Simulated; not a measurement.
**Levels of theory for the phonons of NaB (Fm-3m)**

Aim: how much do the phonons of NaB (Fm-3m) hang on the functional and the potentials, and what does each cost?

Program: an electronic-structure code. Level of theory: DFT PBEsol, scalar-relativistic, plane waves, PAW, in the first sound run; inputs show where later runs differ. Results are calculated unless marked as measured.

Report form: the programs' logs are mostly left out.

### Step 1. Set-up

It takes space group Fm-3m (No. 225, cubic). The conventional cell has a = 5.368 Å, b = 5.368 Å, c = 5.368 Å, α = 90.00°, β = 90.00°, γ = 90.00°. Nearest to Na lie 6 B at 2.68 Å. B has 6 Na at 2.68 Å nearest. Farther neighbours are not listed.

### Step 2. Bringing the structure to rest

The cell and atoms are relaxed, since residual forces and stress would shift the frequencies.

Contents of input.yaml:

```yaml
crystal:
  lattice:
    - [0.0, 2.683869, 2.683869]
    - [2.683869, 0.0, 2.683869]
    - [2.683869, 2.683869, 0.0]
  atoms:
    - { symbol: Na, position: [0.0, 0.0, 0.0] }
    - { symbol: B, position: [0.5, 0.5, 0.5] }
kpoints:
  mp_grid: { grid: [12, 12, 12] }
hamiltonian:
  xc: pbesol
scf:
  occupations: { method: gaussian, width: 0.1 }
output:
  forces: true
  stress: true
  eigenvalues: true
relax:
  adjacent_minimum: "off"
  f_tol: 0.005
  max_steps: 80
  cell: { stress_tol: 0.05 }
```

On the command line:

```console
> dft run input.yaml --threads 4 --pin off --max-ram 7168MiB --backend cpu --events-out ev --progress --plain --runs-dir out
```

Elapsed: 2.3 s, on 4 threads of Arm Neoverse V1, shared host; peak memory 0.32 GiB.

Relaxation path:

| step | energy less that of the first step (eV) | largest force component (eV/Å) | pressure (GPa) | volume (Å³) |
| --- | --- | --- | --- | --- |
| 1 | 0.0000 | 0.0000 | -0.94 | 38.66 |
| 2 | -0.0041 | 0.0000 | -0.16 | 37.54 |
| 3 | -0.0043 | 0.0000 | 0.01 | 37.32 |
| 4* | -0.0041 | 0.0000 | 0.00 | 37.32 |

Relaxation steps marked * repeat the geometry before them on a plane-wave basis chosen anew for their cell, so energy and pressure can jump there.

The run keeps the 48 symmetry operations that it works with, so distortions that break them were not tested.

| conventional cell, symmetrised | before | after | change |
| --- | --- | --- | --- |
| a (Å) | 5.368 | 5.305 | -1.2 % |
| b (Å) | 5.368 | 5.305 | -1.2 % |
| c (Å) | 5.368 | 5.305 | -1.2 % |
| volume (Å³/atom) | 19.33 | 18.66 | -3.5 % |

Final coordinates:

```cif
data_structure
_symmetry_space_group_name_H-M 'P 1'
_symmetry_Int_Tables_number 1
_cell_length_a 3.7511
_cell_length_b 3.7511
_cell_length_c 3.7511
_cell_angle_alpha 60.000
_cell_angle_beta 60.000
_cell_angle_gamma 60.000
_cell_volume 37.32
loop_
_atom_site_label
_atom_site_type_symbol
_atom_site_fract_x
_atom_site_fract_y
_atom_site_fract_z
_atom_site_occupancy
Na1 Na 0.00000 0.00000 0.00000 1
B2 B 0.50000 0.50000 0.50000 1
```

This step gave:

- pressure: 0.002121 GPa
- volume per atom: 18.66 Å³
- gap on the k-mesh: 0 eV

In this step the volume went from 19.33 to 18.66 Å³/atom.

### Step 3. Tight relaxation

Phonons need a cell at rest on their own settings, so the relaxation is repeated with tight tolerances on forces and stress on the k mesh and occupations of the first response run.

input.yaml, the sections that differ from step 2:

```yaml
crystal:
  lattice:
    - [0.0, 2.6524525875, 2.6524525875]
    - [2.6524525875, 0.0, 2.6524525875]
    - [2.6524525875, 2.6524525875, 0.0]
  atoms:
    - { symbol: Na, position: [0.0, 0.0, 0.0] }
    - { symbol: B, position: [0.5, 0.5, 0.5] }
scf:
  occupations: { method: methfessel_paxton, width: 0.15 }
relax:
  adjacent_minimum: "off"
  f_tol: 0.001
  max_steps: 60
  cell: { stress_tol: 0.01 }
# kpoints, hamiltonian, output: as in step 2
```

Wall time 1.3 s (4 threads); peak memory 0.31 GiB; 4.4 s of CPU time.

Little changed from the start: no atom moved by 0.005 Å and no cell edge by 0.1 %.

Numbers from this step:

```
pressure : -0.004366 GPa
```

The forces vanish by symmetry and the pressure is -0.004 GPa, within the tolerances set. The cell now holds 18.66 Å³/atom.

### Step 4. Phonons at this level, cutoff 420 eV, task phonons by linear response

Phonons at the base level, against which the other rungs are read.

input.yaml, the sections that differ from step 3:

```yaml
output:
  eigenvalues: true
phonons:
  method: dfpt
  qmesh: [2, 2, 2]
  temperatures: { t_max: 1000, t_step: 50 }
  qpath:
    path:
      - [[0.0, 0.0, 0.0], [0.5, 0.0, 0.5], [0.625, 0.25, 0.625]]
      - [[0.375, 0.375, 0.75], [0.0, 0.0, 0.0], [0.5, 0.5, 0.5], [0.5, 0.25, 0.75], [0.5, 0.0, 0.5]]
    npoints: 10
# crystal, kpoints, hamiltonian, scf: as in step 3
# relax: removed
```

Run time: 21 s. Hardware: 4 threads; peak memory 0.72 GiB.

This step gave:

| Item | Value |
| --- | --- |
| sum-rule residual before enforcement | 8.09e-5 eV/Å² |
| lowest frequency on the path | -206.4 cm⁻¹ |
| point group | m-3m |
| highest frequency on the path or at a solved wavevector | 305.8 cm⁻¹ |
| highest optical mode at the zone centre (no LO-TO term) | 305.8 cm⁻¹ |
| lowest optical zone-centre mode | 305.8 cm⁻¹ |
| lowest mode on the q mesh (acoustic modes at Γ apart) | -206.4 cm⁻¹ |

Patterns of degenerate modes are one choice out of their space. The modes at Γ (shares of kinetic energy by element, %):

| mode | frequency (cm⁻¹) | symmetry | Na % | B % |
| --- | --- | --- | --- | --- |
| 1 | 0.0 | acoustic | 68 | 32 |
| 2 | 0.0 | acoustic | 68 | 32 |
| 3 | 0.0 | acoustic | 68 | 32 |
| 4 | 305.8 | T1u | 32 | 68 |
| 5 | 305.8 | T1u | 32 | 68 |
| 6 | 305.8 | T1u | 32 | 68 |

Displacements in mode 4 (305.8 cm⁻¹), the largest set to 1:
```
Na1  0.13  0.03 -0.47
B2  -0.28 -0.06  1.00
```

Interpolated from a 2×2×2 q mesh, rough between the solved points. The phonon branches at the labelled points (cm⁻¹):

| point | branch 1 | branch 2 | branch 3 | branch 4 | branch 5 | branch 6 |
| --- | --- | --- | --- | --- | --- | --- |
| Γ | 0 | 0 | 0 | 306 | 306 | 306 |
| halfway | -90 | -90 | 160 | 200 | 304 | 304 |
| X | -206 | -132 | -132 | 283 | 305 | 305 |
| halfway | -201 | -123 | -112 | 284 | 294 | 299 |
| U | -185 | -93 | 17 | 266 | 283 | 287 |
| jump to K | -185 | -93 | 17 | 266 | 283 | 287 |
| halfway | -100 | 120 | 159 | 215 | 257 | 301 |
| Γ | 0 | 0 | 0 | 306 | 306 | 306 |
| halfway | 15 | 104 | 104 | 252 | 283 | 283 |
| L | -68 | 182 | 182 | 198 | 236 | 236 |
| halfway | -138 | -49 | 186 | 194 | 268 | 278 |
| W | -169 | -169 | 185 | 203 | 292 | 292 |
| halfway | -196 | -142 | -35 | 277 | 285 | 301 |
| X | -206 | -132 | -132 | 283 | 305 | 305 |

Acoustic zeros apart, the lowest mode solved is imaginary, 206.4i cm⁻¹, so the energy falls along it.

### Step 5. Relaxation at the next level, cutoff 420 eV, level LDA, PAW

LDA is the simplest rung. It overbinds, so a smaller cell is to be expected. The cell is relaxed at this level first, starting from the base cell; the level goes from PBEsol, PAW to LDA, PAW.

This step: DFT LDA, scalar-relativistic, plane waves, PAW.

input.yaml, the sections that differ from step 4:

```yaml
hamiltonian:
  xc: lda
output:
  forces: true
  stress: true
  eigenvalues: true
relax:
  adjacent_minimum: "off"
  f_tol: 0.001
  max_steps: 60
  cell: { stress_tol: 0.01 }
# crystal, kpoints, scf: as in step 4
# phonons: removed
```

Elapsed: 3.7 s, on 4 threads; peak memory 0.31 GiB; 13 s of CPU time.

Step by step:

| step | energy less that of the first step (eV) | largest force component (eV/Å) | pressure (GPa) | volume (Å³) |
| --- | --- | --- | --- | --- |
| 1 | 0.0000 | 0.0000 | -1.64 | 37.32 |
| 2 | -0.0109 | 0.0000 | -0.30 | 35.62 |
| 3 | -0.0113 | 0.0000 | 0.03 | 35.27 |
| 4 | -0.0113 | 0.0000 | 0.00 | 35.30 |
| 5* | -0.0109 | 0.0000 | -0.01 | 35.30 |
| 6 | -0.0109 | 0.0000 | 0.00 | 35.29 |
| 7* | -0.0109 | 0.0000 | 0.00 | 35.29 |

Relaxation steps marked * repeat the geometry before them on a plane-wave basis chosen anew for their cell, so energy and pressure can jump there.

Forces are held to the 48 operations that the run works with; a distortion that breaks them can't arise in this run.

| conventional cell, symmetrised | before | after | change |
| --- | --- | --- | --- |
| a (Å) | 5.305 | 5.207 | -1.8 % |
| b (Å) | 5.305 | 5.207 | -1.8 % |
| c (Å) | 5.305 | 5.207 | -1.8 % |
| volume (Å³/atom) | 18.66 | 17.64 | -5.4 % |

The relaxed structure:

```xyz
2
Lattice="0.0000 2.6034 2.6034 2.6034 0.0000 2.6034 2.6034 2.6034 0.0000" Properties=species:S:1:pos:R:3 pbc="T T T"
Na    0.0000    0.0000    0.0000
B     2.6034    2.6034    2.6034
```

This step gave:

| Quantity | Value |
| --- | --- |
| pressure | -9.13e-5 GPa |
| volume per atom | 17.64 Å³ |

The volume is 17.64 Å³/atom, -5.4 % against the base level.

### Step 6. Phonons at this level, cutoff 420 eV, task phonons by linear response (run 2)

Phonons at this level's own cell.

Contents of input.yaml:

```yaml
crystal:
  lattice:
    - [0.0, 2.6033843532, 2.6033843532]
    - [2.6033843532, 0.0, 2.6033843532]
    - [2.6033843532, 2.6033843532, 0.0]
  atoms:
    - { symbol: Na, position: [0.0, 0.0, 0.0] }
    - { symbol: B, position: [0.5, 0.5, 0.5] }
kpoints:
  mp_grid: { grid: [12, 12, 12] }
hamiltonian:
  xc: lda
scf:
  occupations: { method: methfessel_paxton, width: 0.15 }
output:
  eigenvalues: true
phonons:
  method: dfpt
  qmesh: [2, 2, 2]
  temperatures: { t_max: 1000, t_step: 50 }
  qpath:
    path:
      - [[0.0, 0.0, 0.0], [0.5, 0.0, 0.5], [0.625, 0.25, 0.625]]
      - [[0.375, 0.375, 0.75], [0.0, 0.0, 0.0], [0.5, 0.5, 0.5], [0.5, 0.25, 0.75], [0.5, 0.0, 0.5]]
    npoints: 10
```

Wall time 20 s (4 threads); peak memory 0.67 GiB; 77 s of CPU time.

The highest optical mode at the zone centre (no LO-TO term) is 320.1 cm⁻¹, +14.3 cm⁻¹ against the base run, at a volume -5.4 % from the base. Acoustic zeros apart, the lowest mode solved is imaginary, 218.7i cm⁻¹, so the energy falls along it.

### Step 7. Relaxation at the next level, cutoff 420 eV, level PBE, PAW

PBE is the common GGA; it tends to give cells a little large. The cell is relaxed at this level first, starting from the base cell; the level goes from PBEsol, PAW to PBE, PAW.

This step: DFT PBE, scalar-relativistic, plane waves, PAW.

Contents of input.yaml:

```yaml
crystal:
  lattice:
    - [0.0, 2.6524525875, 2.6524525875]
    - [2.6524525875, 0.0, 2.6524525875]
    - [2.6524525875, 2.6524525875, 0.0]
  atoms:
    - { symbol: Na, position: [0.0, 0.0, 0.0] }
    - { symbol: B, position: [0.5, 0.5, 0.5] }
kpoints:
  mp_grid: { grid: [12, 12, 12] }
hamiltonian:
  xc: pbe
scf:
  occupations: { method: methfessel_paxton, width: 0.15 }
output:
  forces: true
  stress: true
  eigenvalues: true
relax:
  adjacent_minimum: "off"
  f_tol: 0.001
  max_steps: 60
  cell: { stress_tol: 0.01 }
```

The job ended after 4 s (4 threads; peak memory 0.32 GiB; 14 s of CPU time).

The steps of the relaxation:

| step | energy less that of the first step (eV) | largest force component (eV/Å) | pressure (GPa) | volume (Å³) |
| --- | --- | --- | --- | --- |
| 1 | 0.0000 | 0.0000 | 1.19 | 37.32 |
| 2 | -0.0052 | 0.0000 | 0.21 | 38.59 |
| 3 | -0.0053 | 0.0000 | 0.01 | 38.86 |
| 4 | -0.0053 | 0.0000 | 0.00 | 38.88 |
| 5* | -0.0056 | 0.0000 | 0.01 | 38.88 |
| 6 | -0.0056 | 0.0000 | 0.00 | 38.90 |
| 7* | -0.0056 | 0.0000 | 0.00 | 38.90 |

Relaxation steps marked * repeat the geometry before them on a plane-wave basis chosen anew for their cell, so energy and pressure can jump there.

The run keeps the 48 symmetry operations that it works with, so distortions that break them were not tested.

| conventional cell, symmetrised | before | after | change |
| --- | --- | --- | --- |
| a (Å) | 5.305 | 5.378 | +1.4 % |
| b (Å) | 5.305 | 5.378 | +1.4 % |
| c (Å) | 5.305 | 5.378 | +1.4 % |
| volume (Å³/atom) | 18.66 | 19.45 | +4.2 % |

The relaxed structure:

```xyz
2
Lattice="0.0000 2.6892 2.6892 2.6892 0.0000 2.6892 2.6892 2.6892 0.0000" Properties=species:S:1:pos:R:3 pbc="T T T"
Na    0.0000    0.0000    0.0000
B     2.6892    2.6892    2.6892
```

The volume is 19.45 Å³/atom, +4.2 % against the base level.

The cell grew by 4.2 % in volume.

### Step 8. Phonons at this level, cutoff 420 eV, task phonons by linear response (run 3)

Contents of input.yaml:

```yaml
crystal:
  lattice:
    - [0.0, 2.689224764, 2.689224764]
    - [2.689224764, 0.0, 2.689224764]
    - [2.689224764, 2.689224764, 0.0]
  atoms:
    - { symbol: Na, position: [0.0, 0.0, 0.0] }
    - { symbol: B, position: [0.5, 0.5, 0.5] }
kpoints:
  mp_grid: { grid: [12, 12, 12] }
hamiltonian:
  xc: pbe
scf:
  occupations: { method: methfessel_paxton, width: 0.15 }
output:
  eigenvalues: true
phonons:
  method: dfpt
  qmesh: [2, 2, 2]
  temperatures: { t_max: 1000, t_step: 50 }
  qpath:
    path:
      - [[0.0, 0.0, 0.0], [0.5, 0.0, 0.5], [0.625, 0.25, 0.625]]
      - [[0.375, 0.375, 0.75], [0.0, 0.0, 0.0], [0.5, 0.5, 0.5], [0.5, 0.25, 0.75], [0.5, 0.0, 0.5]]
    npoints: 10
```

It took 22 s on 4 threads; peak memory 0.73 GiB; 82 s of CPU time.

Patterns of degenerate modes are one choice out of their space. The modes at Γ (shares of kinetic energy by element, %):

| mode | frequency (cm⁻¹) | symmetry | Na % | B % |
| --- | --- | --- | --- | --- |
| 1 | 0.0 | acoustic | 68 | 32 |
| 2 | 0.0 | acoustic | 68 | 32 |
| 3 | 0.0 | acoustic | 68 | 32 |
| 4 | 291.6 | T1u | 32 | 68 |
| 5 | 291.6 | T1u | 32 | 68 |
| 6 | 291.6 | T1u | 32 | 68 |

The highest optical mode at the zone centre (no LO-TO term) is 291.6 cm⁻¹, -14.3 cm⁻¹ against the base run, at a volume +4.2 % from the base. Acoustic zeros apart, the lowest mode solved is imaginary, 188.0i cm⁻¹, so the energy falls along it.

### Step 9. Relaxation at the next level, cutoff 420 eV, level RPBE, PAW

RPBE binds more weakly than PBE, so it marks the soft end of the GGA family. The cell is relaxed at this level first, starting from the base cell; the level goes from PBEsol, PAW to RPBE, PAW.

This step: DFT RPBE, scalar-relativistic, plane waves, PAW.

Contents of input.yaml:

```yaml
crystal:
  lattice:
    - [0.0, 2.6524525875, 2.6524525875]
    - [2.6524525875, 0.0, 2.6524525875]
    - [2.6524525875, 2.6524525875, 0.0]
  atoms:
    - { symbol: Na, position: [0.0, 0.0, 0.0] }
    - { symbol: B, position: [0.5, 0.5, 0.5] }
kpoints:
  mp_grid: { grid: [12, 12, 12] }
hamiltonian:
  xc: rpbe
scf:
  occupations: { method: methfessel_paxton, width: 0.15 }
output:
  forces: true
  stress: true
  eigenvalues: true
relax:
  adjacent_minimum: "off"
  f_tol: 0.001
  max_steps: 60
  cell: { stress_tol: 0.01 }
```

Elapsed: 4.1 s, on 4 threads; peak memory 0.32 GiB.

Step by step:

| step | energy less that of the first step (eV) | largest force component (eV/Å) | pressure (GPa) | volume (Å³) |
| --- | --- | --- | --- | --- |
| 1 | 0.0000 | 0.0000 | 2.79 | 37.32 |
| 2 | -0.0290 | 0.0000 | 0.49 | 40.33 |
| 3 | -0.0301 | 0.0000 | 0.06 | 41.05 |
| 4 | -0.0301 | 0.0000 | 0.00 | 41.16 |
| 5* | -0.0311 | 0.0000 | 0.03 | 41.16 |
| 6 | -0.0311 | 0.0000 | 0.00 | 41.21 |
| 7* | -0.0311 | 0.0000 | 0.00 | 41.21 |

Relaxation steps marked * repeat the geometry before them on a plane-wave basis chosen anew for their cell, so energy and pressure can jump there.

Forces are held to the 48 operations that the run works with; a distortion that breaks them can't arise in this run.

| conventional cell, symmetrised | before | after | change |
| --- | --- | --- | --- |
| a (Å) | 5.305 | 5.483 | +3.4 % |
| b (Å) | 5.305 | 5.483 | +3.4 % |
| c (Å) | 5.305 | 5.483 | +3.4 % |
| volume (Å³/atom) | 18.66 | 20.61 | +10.4 % |

The relaxed structure:

```xyz
2
Lattice="0.0000 2.7416 2.7416 2.7416 0.0000 2.7416 2.7416 2.7416 0.0000" Properties=species:S:1:pos:R:3 pbc="T T T"
Na    0.0000    0.0000    0.0000
B     2.7416    2.7416    2.7416
```

The volume is 20.61 Å³/atom, +10.4 % against the base level.

### Step 10. Phonons at this level, cutoff 420 eV, task phonons by linear response (run 4)

Contents of input.yaml:

```yaml
crystal:
  lattice:
    - [0.0, 2.741583771, 2.741583771]
    - [2.741583771, 0.0, 2.741583771]
    - [2.741583771, 2.741583771, 0.0]
  atoms:
    - { symbol: Na, position: [0.0, 0.0, 0.0] }
    - { symbol: B, position: [0.5, 0.5, 0.5] }
kpoints:
  mp_grid: { grid: [12, 12, 12] }
hamiltonian:
  xc: rpbe
scf:
  occupations: { method: methfessel_paxton, width: 0.15 }
output:
  eigenvalues: true
phonons:
  method: dfpt
  qmesh: [2, 2, 2]
  temperatures: { t_max: 1000, t_step: 50 }
  qpath:
    path:
      - [[0.0, 0.0, 0.0], [0.5, 0.0, 0.5], [0.625, 0.25, 0.625]]
      - [[0.375, 0.375, 0.75], [0.0, 0.0, 0.0], [0.5, 0.5, 0.5], [0.5, 0.25, 0.75], [0.5, 0.0, 0.5]]
    npoints: 10
```

The job ended after 23 s (4 threads; peak memory 0.75 GiB).

The highest optical mode at the zone centre (no LO-TO term) is 276.2 cm⁻¹, -29.6 cm⁻¹ against the base run, at a volume +10.4 % from the base. Acoustic zeros apart, the lowest mode solved is imaginary, 174.0i cm⁻¹, so the energy falls along it.

### Step 11. Relaxation at the next level, cutoff 500 eV, level r2SCAN, PAW

The meta-GGA r2SCAN uses the kinetic energy density and often gives cells nearer experiment than a GGA. The cell is relaxed at this level first, starting from the base cell; the level goes from PBEsol, PAW to r2SCAN, PAW, with a cutoff of 500 eV.

This step: DFT r2SCAN, scalar-relativistic, plane waves, PAW.

Contents of input.yaml:

```yaml
crystal:
  lattice:
    - [0.0, 2.6524525875, 2.6524525875]
    - [2.6524525875, 0.0, 2.6524525875]
    - [2.6524525875, 2.6524525875, 0.0]
  atoms:
    - { symbol: Na, position: [0.0, 0.0, 0.0] }
    - { symbol: B, position: [0.5, 0.5, 0.5] }
kpoints:
  mp_grid: { grid: [12, 12, 12] }
hamiltonian:
  xc: r2scan
scf:
  occupations: { method: methfessel_paxton, width: 0.15 }
output:
  forces: true
  stress: true
  eigenvalues: true
relax:
  adjacent_minimum: "off"
  f_tol: 0.001
  max_steps: 60
  cell: { stress_tol: 0.01 }
```

Run time: 5.1 s. Hardware: 4 threads; peak memory 0.45 GiB; 18 s of CPU time.

Relaxation path:

| step | energy less that of the first step (eV) | largest force component (eV/Å) | pressure (GPa) | volume (Å³) |
| --- | --- | --- | --- | --- |
| 1 | 0.0000 | 0.0000 | 0.87 | 37.32 |
| 2 | -0.0027 | 0.0000 | 0.13 | 38.24 |
| 3 | -0.0028 | 0.0000 | 0.01 | 38.40 |
| 4* | -0.0029 | 0.0000 | 0.01 | 38.40 |

Relaxation steps marked * repeat the geometry before them on a plane-wave basis chosen anew for their cell, so energy and pressure can jump there.

Forces are held to the 48 operations that the run works with; a distortion that breaks them can't arise in this run.

| conventional cell, symmetrised | before | after | change |
| --- | --- | --- | --- |
| a (Å) | 5.305 | 5.355 | +1.0 % |
| b (Å) | 5.305 | 5.355 | +1.0 % |
| c (Å) | 5.305 | 5.355 | +1.0 % |
| volume (Å³/atom) | 18.66 | 19.20 | +2.9 % |

Final coordinates:

```xyz
2
Lattice="0.0000 2.6777 2.6777 2.6777 0.0000 2.6777 2.6777 2.6777 0.0000" Properties=species:S:1:pos:R:3 pbc="T T T"
Na    0.0000    0.0000    0.0000
B     2.6777    2.6777    2.6777
```

The volume is 19.20 Å³/atom, +2.9 % against the base level.

[end of part 1 of 2]

[Logs are printed without paths, hosts, clocks, repeated set-up lines and the standing remarks that a program may print on its own settings, such as how far it seeks lower states.]

[Hosts, paths, dates, database ids (printed as entryN), source tags and the programs' standing remarks are cut or masked in the printed files.]
